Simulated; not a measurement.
G0W0 rungs for SiS2 (layers cut from the bulk crystal).

The cell holds 12 atoms: 8 S and 4 Si. Cell: a = 7.683 Å, b = 5.859 Å, c = 29.500 Å, α = 90.0°, β = 90.0°, γ = 90.0°. It derives from SiS2. Vacuum lies along c.

```xyz
12
Lattice="7.6833 0.0000 0.0000 0.0000 5.8594 0.0000 0.0000 0.0000 29.5000" Properties=species:S:1:pos:R:3
S     4.9028    0.0654   13.1734
S     6.6221    2.9951   13.1734
S     0.8584    5.7825   13.3872
S     2.9832    2.8528   13.3872
Si    6.6403    4.9821   13.9868
Si    4.8846    2.0524   13.9868
Si    2.7986    3.0527   15.5132
Si    1.0430    0.1230   15.5132
S     6.8249    5.1820   16.1128
S     4.7001    2.2523   16.1128
S     1.0612    2.1100   16.3266
S     2.7805    5.0397   16.3266
```

The structure was relaxed with PBE-D3(BJ). The runs that relaxed it are not among those shown.

Runs so far (start PBE, PAW set soft_1 files, 2×2×1 mesh). Times are wall times on 4 threads of Arm Neoverse V1, shared host, good to a factor of about two.

| bands summed | cutoff (eV) | gap on the mesh (eV) | time |
| --- | --- | --- | --- |
| 181 | 13.5 | 5.631 | 52 s |
| 455 | 27 | 5.446 | 2.6 min |

Question: What should the next rung give, with 942 bands and screening to 45 eV, and where is the limit?

The error falls about as one over the bands when the cutoff rises with them. A line through the two highest rungs given predicts 5.383 eV; the run gave 5.436 eV, a miss of 0.053 eV, so the law fails here: the steps don't follow it yet. The two highest rungs put the limit near 5.427 eV, the pair below near 5.324 eV; neither can be trusted until a further rung is run.

Gaps are over the mesh's points; an edge off the mesh would be missed. Limits: not at the basis limit; coarse mesh for a sheet.

[Paths, hosts, dates, memory and timing lines, banners, echoed tables and standing remarks are left out of the program output.]

[Logs are printed without paths, hosts, clocks, repeated set-up lines and the standing remarks that a program may print on its own settings, such as how far it seeks lower states.]

[Runs of the session that timed out or met a known fault of the program may be left out.]

[Cells called generated may have been cut or substituted from an entry of the Crystallography Open Database or the Materials Project.]

[Hosts, paths, dates, database ids (printed as entryN), source tags and the programs' standing remarks are cut or masked in the printed files.]
